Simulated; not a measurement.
# ZnS2 (Pa-3): the gap up the ladder of methods, part 2 of 2

What gap does each level of theory give for ZnS2 (Pa-3), and in what time?

Density functionals, hybrids and G0W0, plane waves, PAW. Known limits of the many-body steps: finite bands, screening cutoff and k mesh; no spin-orbit coupling in G0W0; d shells not analysed.

So far. Step 5 (PBE0 on the 4×4×4 mesh): Over mesh and listed points the gap is 3.212 eV, from k = Γ to k = (0.250, 0.250, 0.250). The least direct gap found is 3.604 eV, at k = Γ. PBE0 against HSE06: 3.212 − 2.519 = +0.693 eV, with the same mesh, files and cutoff, and both edges at the same k points. Step 6 (G0W0@LDA, 2×2×2 mesh, 965 empty bands, screening to 160 …): Over all 4 irreducible mesh points the G0W0 gap is 2.711 eV, from k = Γ to k = (0.000, -0.500, -0.500).

In doubt: masses and optical values from hybrid runs of this build are listed as unsure (steps 7, 8), which bears on the screening that GW takes from such a start.

### 7. G0W0@HSE06, 2×2×2 mesh, 448 empty bands, screening to 96 eV

This step: G0W0 on HSE06, plane waves, PAW.

Input file input.yaml:

```yaml
crystal:
  lattice:
    - [5.94543046, 0.0, 0.0]
    - [0.0, 5.94543046, 0.0]
    - [0.0, 0.0, 5.94543046]
  atoms:
    - { symbol: Zn, position: [0.5, 0.5, 0.0] }
    - { symbol: Zn, position: [0.5, 0.0, 0.5] }
    - { symbol: Zn, position: [0.0, 0.5, 0.5] }
    - { symbol: Zn, position: [0.0, 0.0, 0.0] }
    - { symbol: S, position: [0.10024639, 0.89975361, 0.39975361] }
    - { symbol: S, position: [0.89975361, 0.39975361, 0.10024639] }
    - { symbol: S, position: [0.39975361, 0.10024639, 0.89975361] }
    - { symbol: S, position: [0.60024639, 0.60024639, 0.60024639] }
    - { symbol: S, position: [0.89975361, 0.10024639, 0.60024639] }
    - { symbol: S, position: [0.10024639, 0.60024639, 0.89975361] }
    - { symbol: S, position: [0.60024639, 0.89975361, 0.10024639] }
    - { symbol: S, position: [0.39975361, 0.39975361, 0.39975361] }
kpoints:
  mp_grid: { grid: [2, 2, 2] }
hamiltonian:
  xc: hse06
scf:
  occupations: { method: fixed }
gw:
  n_empty_bands: 448
  ecut_chi: 96
  qp_bands: [v4, c4]
  qp_kpoints: band_edges
  screening: { model: contour_deformation }
```

On the command line:

```bash
dft run input.yaml --threads 24 --pin off --max-ram 82944MiB --backend cuda --events-out ev --progress --plain --runs-dir out --devices 1 --max-vram 78GiB
```

Numbers of over 12 decimals in the logs are rounded to 6 here.

The log of the run:

```text
GPUs: using 1 of 1 available (devices: 1).
[...]
Crystal: 12 atoms, lattice volume = 210.160 Å³
Basis set: ecut = 420 eV, 4067 PW (Γ)
Bands: 60, of which v1, the nominal top of the filled ones, is band 48 counted from 1 (47 counted from 0)
Symmetry: 24 space group operations
[...]
k-points: 4 of 8
[...]
0    50     11.1808   -10.0663    -4.3877   -14.7466  0.8045    11.4742    11.4734  root
     0    51     11.6729    -9.8947    -4.5103   -14.7687  0.7782    12.0384    12.0365  root
     0    52     11.6729    -9.8947    -4.5103   -14.7687  0.7782    12.0384    12.0365  root
[...]
3    49     10.6777    -8.9290    -4.0717   -13.2858  0.8046    10.9636    10.9628  root
     3    50     10.6777    -8.9290    -4.0717   -13.2858  0.8046    10.9636    10.9628  root
     3    51     10.6777    -8.9290    -4.0717   -13.2858  0.8046    10.9636    10.9628  root
     3    52     10.6777    -8.9290    -4.0717   -13.2858  0.8046    10.9636    10.9628  root
```

The job ended after 12 s (1 × NVIDIA GB200 (shared by 2 runs) with 24 threads of Arm Neoverse V2, shared host; peak memory 1.7 GiB; 36 s of CPU time).

Numbers from this step:

```yaml
bands_summed: 496
rpa_eps_infinity_on_this_mesh_eigenvalues: 6.241, 6.241, 6.241
plane_waves_in_the_screening_matrix: 461
g0w0_gap_over_the_corrected_points: 3.299 eV
k_of_the_valence_top: 0, 0, 0
k_of_the_conduction_bottom: 0, 0, 0
starting_gap_on_the_mesh: 2.900 eV
z_at_the_valence_top: 0.7909
z_at_the_conduction_bottom: 0.7950
least_direct_g0w0_gap_over_the_corrected_points: 3.299 eV
```

Over all 4 irreducible mesh points the G0W0 gap is 3.299 eV, direct, at k = Γ. The HSE06 gap of this run on the mesh is 2.900 eV. The two states that bound the G0W0 gap lie that far apart at the start, so the correction of the gap is 3.299 − 2.900 = +0.399 eV. G0W0@HSE06 against G0W0@LDA with 496 bands (a further run, in the table below): 3.299 − 2.678 = +0.621 eV, with the same mesh, files and cutoffs, and both edges at the same k points.

### 8. G0W0@PBE0, 2×2×2 mesh, 448 empty bands, screening to 96 eV

This step: G0W0 on PBE0, plane waves, PAW.

Edit input.yaml of step 7 so:

```diff
@@ -21,3 +21,3 @@
 hamiltonian:
-  xc: hse06
+  xc: pbe0
 scf:
```

The log of the run:

```text
GPUs: using 1 of 1 available (devices: 1).
[...]
Crystal: 12 atoms, lattice volume = 210.160 Å³
Basis set: ecut = 420 eV, 4067 PW (Γ)
Bands: 60, of which v1, the nominal top of the filled ones, is band 48 counted from 1 (47 counted from 0)
Symmetry: 24 space group operations
[...]
k-points: 4 of 8
[...]
0    50     11.5229   -10.0623    -4.2838   -14.4054  0.8163    11.5822    11.5821  root
     0    51     12.0501    -9.8784    -4.3800   -14.3814  0.7934    12.1733    12.1731  root
     0    52     12.0501    -9.8784    -4.3800   -14.3814  0.7934    12.1733    12.1731  root
[...]
3    49     11.0252    -8.9087    -3.9677   -12.9185  0.8171    11.0673    11.0673  root
     3    50     11.0252    -8.9087    -3.9677   -12.9185  0.8171    11.0673    11.0673  root
     3    51     11.0252    -8.9087    -3.9677   -12.9185  0.8171    11.0673    11.0673  root
     3    52     11.0252    -8.9087    -3.9677   -12.9185  0.8171    11.0673    11.0673  root
```

The job ended after 12 s (1 × NVIDIA GB200 (shared by 2 runs) with 24 threads; peak memory 1.7 GiB; 36 s of CPU time).

Numbers from this step:

| Item | Value |
| --- | --- |
| bands summed | 496 |
| RPA ε∞ on this mesh (eigenvalues) | 5.646, 5.646, 5.646 |
| plane waves in the screening matrix | 461 |
| G0W0 gap over the corrected points | 3.509 eV |
| k of the valence top | 0, 0, 0 |
| k of the conduction bottom | 0, 0, 0 |
| starting gap on the mesh | 3.629 eV |
| Z at the valence top | 0.8036 |
| Z at the conduction bottom | 0.8082 |
| least direct G0W0 gap over the corrected points | 3.509 eV |

Over all 4 irreducible mesh points the G0W0 gap is 3.509 eV, direct, at k = Γ. The PBE0 gap of this run on the mesh is 3.629 eV. The two states that bound the G0W0 gap lie that far apart at the start, so the correction of the gap is 3.509 − 3.629 = −0.120 eV. G0W0@PBE0 against G0W0@HSE06 with 496 bands: 3.509 − 3.299 = +0.210 eV, with the same mesh, files and cutoffs, and both edges at the same k points. The program's warnings for this run: coarse exchange mesh.

### 9. The ladder

Each gap is the least one over the points named; times are wall times on shared hosts, not benchmarks. A G0W0 time includes the run's own self-consistent start. Runs with listed points see these and the mesh alone, so an edge that moves elsewhere is missed. Rows marked * are further runs, not shown as steps, whose inputs differ from the G0W0 step on the same start in the columns given; solver thresholds can differ too.

```
     level   mesh       files, cutoff  bands summed, screening                         points  gap (eV)  valence top        conduction bottom  least direct gap (eV)   time
       LDA  4×4×4  soft_2 PAW, 420 eV                        -                  mesh and path     1.263            Γ    (0.200, 0.200, 0.200)                  1.639  1.2 s
    r2SCAN  4×4×4  soft_2 PAW, 500 eV                        -         mesh and listed points     1.829            Γ    (0.250, 0.250, 0.250)                  2.037  1.7 s
     HSE06  4×4×4  soft_2 PAW, 420 eV                        -         mesh and listed points     2.519            Γ    (0.250, 0.250, 0.250)                  2.891  9.2 s
      PBE0  4×4×4  soft_2 PAW, 420 eV                        -         mesh and listed points     3.212            Γ    (0.250, 0.250, 0.250)                  3.604  8.6 s
 G0W0@LDA*  2×2×2  soft_2 PAW, 420 eV               206, 48 eV  all 4 irreducible mesh points     2.692            Γ                        Γ                  2.692  1.6 s
 G0W0@LDA*  2×2×2  soft_2 PAW, 420 eV               496, 96 eV  all 4 irreducible mesh points     2.678            Γ                        Γ                  2.678  3.2 s
  G0W0@LDA  2×2×2  soft_2 PAW, 420 eV             1013, 160 eV  all 4 irreducible mesh points     2.711            Γ  (0.000, -0.500, -0.500)                  2.718  4.6 s
G0W0@HSE06  2×2×2  soft_2 PAW, 420 eV               496, 96 eV  all 4 irreducible mesh points     3.299            Γ                        Γ                  3.299   12 s
 G0W0@PBE0  2×2×2  soft_2 PAW, 420 eV               496, 96 eV  all 4 irreducible mesh points     3.509            Γ                        Γ                  3.509   12 s
```

### 10. Summary of results

- LDA, over mesh and path: 1.263 eV
- r2SCAN, over mesh and listed points: 1.829 eV
- HSE06, over mesh and listed points: 2.519 eV
- PBE0, over mesh and listed points: 3.212 eV
- G0W0@LDA (1013 bands, 2×2×2), over all 4 irreducible mesh points: 2.711 eV
- G0W0@HSE06, over all 4 irreducible mesh points: 3.299 eV
- G0W0@PBE0, over all 4 irreducible mesh points: 3.509 eV
- known limits: finite bands, screening cutoff and k mesh; no spin-orbit coupling in G0W0; d shells not analysed

In words: The rows run from 1.263 eV (LDA) to 3.509 eV (G0W0@PBE0). They differ in mesh, plane-wave cutoff, bands and screening cutoff of G0W0 and the points over which the gap was sought as well as in level, so only pairs that share these are like for like. PBE0 against HSE06: 3.212 − 2.519 = +0.693 eV, with the same mesh, files and cutoff, and both edges at the same k points. G0W0@HSE06 against G0W0@LDA with 496 bands: 3.299 − 2.678 = +0.621 eV, with the same mesh, files and cutoffs, and both edges at the same k points. G0W0@PBE0 against G0W0@HSE06 with 496 bands: 3.509 − 3.299 = +0.210 eV, with the same mesh, files and cutoffs, and both edges at the same k points. G0W0@LDA (1013 bands, 2×2×2) moves the gap of its own start on the mesh by 2.711 − 1.635 = +1.076 eV, with other states at the edges (they lie 1.663 eV apart at the start). Over mesh and path, LDA puts the conduction bottom at k = (0.200, 0.200, 0.200), where no G0W0 correction was computed. The G0W0 gap over the whole zone is therefore not known from this run; at its settings it can only be equal to or under the 2.711 eV found, and no correction is carried over from another point. For the start itself the gap is 1.263 eV over mesh and path and 1.635 eV on the mesh of the G0W0 run, in runs that differ in mesh (4×4×4 and 2×2×2). G0W0@HSE06 moves the gap of its own start on the mesh by 3.299 − 2.900 = +0.399 eV, between the same two levels. Over mesh and listed points, HSE06 puts the conduction bottom at k = (0.250, 0.250, 0.250), where no G0W0 correction was computed. The G0W0 gap over the whole zone is therefore not known from this run; at its settings it can only be equal to or under the 3.299 eV found, and no correction is carried over from another point. For the start itself the gap is 2.519 eV over mesh and listed points and 2.900 eV on the mesh of the G0W0 run, in runs that differ in mesh (4×4×4 and 2×2×2). G0W0@PBE0 moves the gap of its own start on the mesh by 3.509 − 3.629 = −0.120 eV, between the same two levels. Over mesh and listed points, PBE0 puts the conduction bottom at k = (0.250, 0.250, 0.250), where no G0W0 correction was computed. The G0W0 gap over the whole zone is therefore not known from this run; at its settings it can only be equal to or under the 3.509 eV found, and no correction is carried over from another point. For the start itself the gap is 3.212 eV over mesh and listed points and 3.629 eV on the mesh of the G0W0 run, in runs that differ in mesh (4×4×4 and 2×2×2). For G0W0@LDA: from 206 bands and 48 eV to 1013 bands and 160 eV the gap moves by 2.711 − 2.692 = +0.019 eV (rung by rung 2.692, 2.678, 2.711 eV); bands and screening cutoff rise together, so their parts are not told apart. The states that bound the gap change along the series, so no limit is drawn and it is not known. The other G0W0 rows are shown at one basis each (496 bands), so their distance from the limit is not known here. For G0W0@PBE0: the program's warnings for this run: coarse exchange mesh. The G0W0 runs are scalar-relativistic. One-shot GW is known to converge slowly in bands for compounds with shallow d shells. The cell holds Zn; the filling of the d shell and its place against the gap were not analysed here. No pair of G0W0 runs that differ in the mesh alone is shown (2×2×2 is a supercell whose nearest images lie 12 Å apart), so the error from the mesh is not known here. G0W0@LDA runs of this series with other atomic data on the same mesh, not shown as steps, give 2.658 eV (hard PAW, 660 eV, 512 bands, screening to 96 eV; the table's row with the same empty bands and screening cutoff has 2.678 eV); where bands and cutoffs differ too, the part of the files is not isolated.

[Paths, hosts, dates, memory and timing lines, banners, echoed tables and standing remarks are left out of the program output.]

[Logs are printed without paths, hosts, clocks, repeated set-up lines and the standing remarks that a program may print on its own settings, such as how far it seeks lower states.]

[Runs of the session that timed out or met a known fault of the program may be left out.]

[Cells called generated may have been cut or substituted from an entry of the Crystallography Open Database or the Materials Project.]

[Hosts, paths, dates, database ids (printed as entryN), source tags and the programs' standing remarks are cut or masked in the printed files.]

[Where an RPA ε∞ is given, it is that of the G0W0 mesh and is not shown converged in it. Names of k-points follow the symmetry that the program found, which can be lower than the space group named. Band edges on a path are those of the sampled points; other points can move an edge, and change direct to indirect where valleys lie close.]

[Hybrid gaps are those of their k-mesh and are not shown converged in it.]
